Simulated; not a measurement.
Rows from a G0W0 calculation on CaHBr (layers cut from the bulk crystal) (G0W0 on PBEsol, plane waves, PAW; PAW set soft_1; 6×6×1 mesh, 229 empty bands, screening to 36 eV, PAW set soft_1 files), in eV. Spin-orbit coupling is left out.

| row | k | band | start | Σx | Σc at the solution | Vxc |
| --- | --- | --- | --- | --- | --- | --- |
| A | Γ | v2 | -7.286 | -17.745 | 2.389 | -14.137 |
| B | Γ | c1 | -2.697 | -6.709 | -3.782 | -12.454 |
| C | Γ | c2 | -1.963 | -5.947 | -3.234 | -10.624 |
| D | Γ | v1 | -6.774 | -14.474 | 1.825 | -11.706 |

Give the quasiparticle energies and the shift of each level.

The quasiparticle equation reads E = start + Σx + Σc(E) − Vxc.

| row | E (eV) | shift (eV) |
| --- | --- | --- |
| A | -8.505 | −1.219 |
| B | -0.734 | +1.963 |
| C | -0.520 | +1.443 |
| D | -7.716 | −0.942 |

The gap over the computed points goes from 4.08 eV to 6.98 eV.

Limits: not at the basis limit; coarse mesh for a sheet; no spin-orbit coupling.

Cost of the run (G0W0, PBEsol, CaHBr, 6 atoms, k-mesh 6×6×1, cutoff 420 eV, 229 empty bands, screening cutoff 36 eV, contour deformation): 27 s of wall time on 1 × NVIDIA H100 80GB HBM3 (shared by up to 6 runs) with 2 threads of AMD EPYC 7R13 (Zen 3), shared host.

[Runs of the session that timed out or met a known fault of the program may be left out.]

[Cells called generated may have been cut or substituted from an entry of the Crystallography Open Database or the Materials Project.]

[Hosts, paths, dates, database ids (printed as entryN), source tags and the programs' standing remarks are cut or masked in the printed files.]
